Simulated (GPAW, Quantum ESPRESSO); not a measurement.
**O K ELNES/XANES of SrCrO3 (Pm-3m) from DFT**

What does one-electron theory with a core hole give for the O K edge of SrCrO3 (Pm-3m)?

Main program and level: GPAW 26.7.0; X-ray absorption from dipole matrix elements to empty bands, plane-wave PAW LDA+U.

Report form: the programs' logs are mostly left out.

### Step 1. The structure

It takes space group Pm-3m (No. 221, cubic). The conventional cell has a = 3.893 Å, b = 3.893 Å, c = 3.893 Å, α = 90.00°, β = 90.00°, γ = 90.00°. Nearest to Sr lie 12 O at 2.75 Å. Nearest to Cr lie 6 O at 1.95 Å. Nearest to O lie 2 Cr at 1.95 Å and 4 Sr at 2.75 Å. Farther neighbours and most contacts between anions are not listed.

Structure file:

```xyz
10
Lattice="3.8932 3.8932 0.0000 0.0000 3.8932 3.8932 3.8932 0.0000 3.8932" Properties=species:S:1:pos:R:3 pbc="T T T"
Sr    1.9466    1.9466    1.9466
Sr    5.8398    5.8398    5.8398
Cr    0.0000    0.0000    0.0000
Cr    3.8932    3.8932    3.8932
O     3.8932    3.8932    1.9466
O     3.8932    3.8932    5.8398
O     3.8932    1.9466    3.8932
O     3.8932    5.8398    3.8932
O     1.9466    3.8932    3.8932
O     5.8398    3.8932    3.8932
```

### Step 2. Ground state of the crystal

A plain self-consistent run shows whether there is a gap and which moments survive; both decide the set-up of the core-hole run.

scf.py

```python
import numpy as np
from ase import Atoms
from ase.parallel import parprint, paropen
from gpaw import GPAW, PW, FermiDirac, Mixer, MixerDif, setup_paths
from gpaw.test import gen
setup_paths.insert(0, '.')
gen('O', name='nch1s', xcname='LDA', corehole=(1, 0, 0), write_xml=True)
from gpaw.mpi import world
world.barrier()

atoms = Atoms('Sr2Cr2O6',
    cell=[[3.893204, 3.893204, 0],
     [0, 3.893204, 3.893204],
     [3.893204, 0, 3.893204]],
    scaled_positions=[[0.25, 0.25, 0.25],
     [0.75, 0.75, 0.75],
     [0, 0, 0],
     [0.5, 0.5, 0.5],
     [0.75, 0.25, 0.25],
     [0.25, 0.75, 0.75],
     [0.25, 0.25, 0.75],
     [0.75, 0.75, 0.25],
     [0.25, 0.75, 0.25],
     [0.75, 0.25, 0.75]],
    magmoms=[0.0, 0.0, 3.0, -3.0, 0.0, 0.0, 0.0, 0.0, 0.0, 0.0],
    pbc=True)
atoms.calc = calc = GPAW(legacy_gpaw=True, mode=PW(500), xc='LDA', setups={'Cr': ':d,3.7', 4: 'nch1s'},
    kpts={'size': (5, 5, 5), 'gamma': True}, occupations=FermiDirac(0.05),
    charge=0, mixer=MixerDif(0.05, 8, 50), maxiter=150,
    convergence={'density': 0.0001}, txt='scf.txt')
energy = atoms.get_potential_energy() + calc.get_reference_energy()
ef = calc.get_fermi_level()
out = dict(energy=energy, fermi=ef, forces=atoms.get_forces().tolist(), magmoms=atoms.get_magnetic_moments().tolist())
parprint(f'all-electron energy {energy:.4f} eV, Fermi level {ef:.4f} eV')
ev = np.array([[calc.get_eigenvalues(k, s) for k in range(len(calc.get_ibz_k_points()))] for s in range(calc.get_number_of_spins())])
out['homo'], out['lumo'], out['counts'] = ev[ev < ef].max(), ev[ev > ef].min(), sorted(set((ev < ef).sum((0, 2)).tolist()))
out['filled'] = (ev[:, 0] < ef).sum(1).tolist()
import json
with paropen('out.json', 'w') as f:
    json.dump(out, f)
```

Command:

```console
$ OMP_NUM_THREADS=1 mpirun -n 4 gpaw python scf.py
```

Hardware: 4 MPI ranks of Arm Neoverse V1, shared host.

The mesh shows no gap, so the system is treated as a metal and the core electron is put at the Fermi level (neutral cell).

Site moments (μB): 0.00, 0.00, 2.53, -2.53, 0.00, 0.00, 0.00, 0.00, 0.00, 0.00.

### Step 3. Cell without a hole, the energy reference

The photon energy needs a difference of total energies, so the cell and mesh of the coming hole run are first run without a hole.

scf.py: that of step 2 with these lines changed.

```diff
@@ -27,3 +27,3 @@
 atoms.calc = calc = GPAW(legacy_gpaw=True, mode=PW(500), xc='LDA', setups={'Cr': ':d,3.7', 4: 'nch1s'},
-    kpts={'size': (5, 5, 5), 'gamma': True}, occupations=FermiDirac(0.05),
+    kpts={'size': (4, 4, 4), 'gamma': True}, occupations=FermiDirac(0.1),
     charge=0, mixer=MixerDif(0.05, 8, 50), maxiter=150,
```

Reference energy: -242091.398 eV with the cores included.

### Step 4. Spectrum with XCH, O atom 5

The holes are 5.5 Å apart. In GPAW the data set carries the hole's charge, so charge=0 means a charged cell and charge=-1 a neutral one. The excited electron is kept in the cell, where it fills the lowest empty states and screens the hole. After the field has converged, empty bands are computed with the density fixed and the dipole matrix elements are summed.

The absorber has 2 Cr at 1.95 Å (linear, site symmetry 4/mmm).

xas.py

```python
import numpy as np
from ase import Atoms
from ase.parallel import parprint, paropen
from gpaw import GPAW, PW, FermiDirac, Mixer, MixerDif, setup_paths
from gpaw.test import gen
setup_paths.insert(0, '.')
gen('O', name='fch1s', xcname='LDA', corehole=(1, 0, 1), write_xml=True)
from gpaw.mpi import world
world.barrier()

atoms = Atoms('Sr2Cr2O6',
    cell=[[3.893204, 3.893204, 0],
     [0, 3.893204, 3.893204],
     [3.893204, 0, 3.893204]],
    scaled_positions=[[0.25, 0.25, 0.25],
     [0.75, 0.75, 0.75],
     [0, 0, 0],
     [0.5, 0.5, 0.5],
     [0.75, 0.25, 0.25],
     [0.25, 0.75, 0.75],
     [0.25, 0.25, 0.75],
     [0.75, 0.75, 0.25],
     [0.25, 0.75, 0.25],
     [0.75, 0.25, 0.75]],
    magmoms=[0.0, 0.0, 3.0, -3.0, 0.0, 0.0, 0.0, 0.0, 0.0, 0.0],
    pbc=True)
atoms.calc = calc = GPAW(legacy_gpaw=True, mode=PW(500), xc='LDA', setups={'Cr': ':d,3.7', 4: 'fch1s'},
    kpts={'size': (4, 4, 4), 'gamma': True}, occupations=FermiDirac(0.1),
    charge=-1, mixer=MixerDif(0.05, 8, 50), maxiter=150,
    convergence={'density': 0.0001}, txt='scf.txt')
energy = atoms.get_potential_energy() + calc.get_reference_energy()
ef = calc.get_fermi_level()
out = dict(energy=energy, fermi=ef, forces=atoms.get_forces().tolist(), magmoms=atoms.get_magnetic_moments().tolist())
parprint(f'all-electron energy {energy:.4f} eV, Fermi level {ef:.4f} eV')
ev = np.array([[calc.get_eigenvalues(k, s) for k in range(len(calc.get_ibz_k_points()))] for s in range(calc.get_number_of_spins())])
out['homo'], out['lumo'], out['counts'] = ev[ev < ef].max(), ev[ev > ef].min(), sorted(set((ev < ef).sum((0, 2)).tolist()))
out['filled'] = (ev[:, 0] < ef).sum(1).tolist()

from ase.units import Ha
from gpaw.xas import dipole_matrix_elements
nb = int(calc.get_number_of_electrons() / 2) + 83
top, nb = nb, nb + 8 + nb // 12
nscf = calc.fixed_density(kpts={'size': (5, 5, 5), 'gamma': True}, nbands=nb,
    convergence={'bands': top, 'eigenstates': 1e-5}, maxiter=60, txt='nscf.txt')
cell = atoms.cell.array
ops = [cell.T @ U.T @ np.linalg.inv(cell.T) for U in nscf.wfs.kd.symmetry.op_scc]
E = np.arange(-6, 34, 0.1)
fwhm = np.interp(E, [4, 25], [0.9, 3.5])
Y, X, zero, highest = 0, 0, 1e9, 1e9
for spin in range(nscf.get_number_of_spins()):
    wfs = nscf.wfs
    A = dipole_matrix_elements(wfs.setups[4])
    eps = np.zeros((wfs.kd.nibzkpts, nb))
    d = np.zeros((3, A.shape[1], wfs.kd.nibzkpts, nb), complex)
    for kpt in wfs.kpt_u:
        if kpt.s == spin and 4 in kpt.P_ani:
            eps[kpt.k] = kpt.eps_n * Ha
            d[:, :, kpt.k] = (kpt.weight * wfs.nspins / 2) ** 0.5 * np.inner(A, kpt.P_ani[4])
    world.sum(eps)
    world.sum(d)
    T = np.einsum('amkn,bmkn->abkn', d, d.conj()).real
    T = sum(np.einsum('ai,ijkn,bj->abkn', R, T, R) for R in ops) / len(ops)
    empty = eps > ef
    zero, highest = min(zero, eps[empty].min()), min(highest, eps[:, top - 1].min())
    lines = [(eps, T, empty)] if spin == 0 else lines + [(eps, T, empty)]
for eps, T, empty in lines:
    f = np.einsum('aakn->akn', T).reshape(3, -1)
    x = eps.ravel() - zero
    w = np.interp(x, E, fwhm) / 2.35482
    g = np.exp(-0.5 * ((E[:, None] - x) / w) ** 2) / (w * (2 * np.pi) ** 0.5)
    Y = Y + (f * empty.ravel()) @ g.T
    X = X + (f * ~empty.ravel()) @ g.T
out.update(E=E.round(2).tolist(), xas=Y.tolist(), xes=X.tolist(), zero=zero, valid=highest - zero, nk=len(eps), nb=nb)
for i in range(0, len(E), 10):
    parprint(f'{E[i]:7.2f}', *(f'{v:10.3e}' for v in Y[:, i]))
import json
with paropen('out.json', 'w') as f:
    json.dump(out, f)
```

Command:

```console
$ OMP_NUM_THREADS=1 mpirun -n 4 gpaw python xas.py
```

The O K spectrum, O atom 5, excited-electron core hole (neutral cell) (energy from the lowest empty level; intensity scaled to a mean of 1 over the first 20 eV):

```
E (eV)  intensity
  -2.0       0.00
  -1.4       0.00
  -0.8       0.00
  -0.2       0.00
   0.4       0.00
   1.0       0.00
   1.6       0.00
   2.2       0.00
   2.8       0.14
   3.4       0.82
   4.0       1.00
   4.6       1.05
   5.2       0.80
   5.8       1.05
   6.4       1.81
   7.0       2.02
   7.6       1.93
   8.2       1.68
   8.8       1.16
   9.4       0.69
  10.0       0.52
  10.6       0.58
  11.2       0.73
  11.8       0.97
  12.4       1.32
  13.0       1.64
  13.6       1.86
  14.2       1.99
  14.8       2.00
  15.4       1.82
  16.0       1.46
  16.6       1.04
  17.2       0.71
  17.8       0.53
  18.4       0.50
  19.0       0.57
  19.6       0.69
  20.2       0.82
  20.8       0.92
  21.4       0.98
  22.0       0.97
  22.6       0.92
  23.2       0.82
  23.8       0.71
  24.4       0.62
  25.0       0.56
  25.6       0.51
  26.2       0.48
  26.8       0.47
  27.4       0.48
  28.0       0.52
  28.6       0.56
  29.2       0.62
  29.8       0.67
  30.4       0.71
  31.0       0.76
  31.6       0.81
```

Main maxima below 24 eV (height): 3.8 eV (1.05), 4.7 eV (1.06), 7.0 eV (2.02), 14.6 eV (2.02) and 21.7 eV (0.98). A K edge sees empty p states; the first features are O p mixed into the empty d states of the Cr neighbours, and the broad ones above probably into the cations' higher empty bands.

The total-energy difference is 522.27 eV. The functional leaves an error in such absolute values: in the free atom LDA prices this hole 4.1 eV below PBE (computed apart), and PBE is itself good to a few eV.

### Step 5. Runs not followed above

These runs aren't followed: redraws of a spectrum that repeat one shown, runs with a planted fault or a state judged unsound, or a program's part that gave no sound spectrum.

| program | step | status | elapsed |
| --- | --- | --- | --- |
| Quantum ESPRESSO | ground state | converged | 6.2 min |
| Quantum ESPRESSO | no core hole | timeout | 9.4 min |
| Quantum ESPRESSO | supercell ground state | converged | 1.8 min |
| Quantum ESPRESSO | core-hole potential | converged | 0.67 s |
| Quantum ESPRESSO | supercell with XCH | converged | 3.9 min |
| Quantum ESPRESSO | spectrum with XCH | timeout | 11 min |
| Quantum ESPRESSO | supercell with XCH | converged | 3.9 min |
| Quantum ESPRESSO | edge energy | converged | 0 s |

### Step 6. Summary of results

| Item | Value |
| --- | --- |
| absorber and edge | O K, atom 5 of the ground-state input (counted from 1) |
| surroundings | 2 Cr at 1.95 Å (linear, site symmetry 4/mmm) |
| highest intensity below 16 eV | 7.0 eV above the zero, height 2.02 |
| photon energy of the zero (spin-polarised hole, raw) | 522.3 eV (LDA puts this hole about 4 eV below PBE, itself good to a few eV) |

In words: The O K edge of atom 5, with 2 Cr at 1.95 Å (linear, site symmetry 4/mmm), has its highest intensity of the first 16 eV at 7.0 eV above the zero, near 529 eV in photon energy (LDA puts this hole about 4 eV below PBE, itself good to a few eV), 2.0 times the mean level of the first 20 eV (Gaussian full width 0.9 eV up to 4 eV, rising linearly to 3.5 eV at 25 eV). The same cell was also set up in Quantum ESPRESSO; that part failed, was judged unsound or used a data set known to give false states; its runs are listed without their results. 1 further run of this session is left out of this account as redundant. The hole lies in one spin channel, while the script sums the empty states of both and takes the lower zero; where the two channels are split, this blurs and shifts the curve. The unit cell's mesh shows no gap over 0.35 eV. That is right for a metallic compound; for a small-gap or correlated insulator it would be the fault of the functional or of the assumed magnetic order, and the hole would be screened too well. The spins start antiferromagnetically in a simple order, which needn't be the measured one; gap and edge can depend on it. The holes are only 5.5 Å apart, so the shape is probably not converged with cell size; no larger cell was run here. The mesh is coarse (0.28 Å⁻¹ between points), so small maxima may be mesh ripples. The structure is a computed Materials Project entry and may be a hypothetical form.

[Logs are printed without paths, hosts, clocks, repeated set-up lines and the standing remarks that a program may print on its own settings, such as how far it seeks lower states.]

[Hosts, paths, dates, database ids (printed as entryN), source tags and the programs' standing remarks are cut or masked in the printed files.]

[Lists of maxima count a maximum above −3 eV only where it reaches 4 % of the highest in the window and stands out from its surroundings by 2 % of it (1.5 % where it reaches 55 %); shoulders and weaker maxima are passed over, and of the rest the first, up to two pre-edge ones and the few strongest are named.]

[This study's Quantum ESPRESSO runs used version 7.5.]
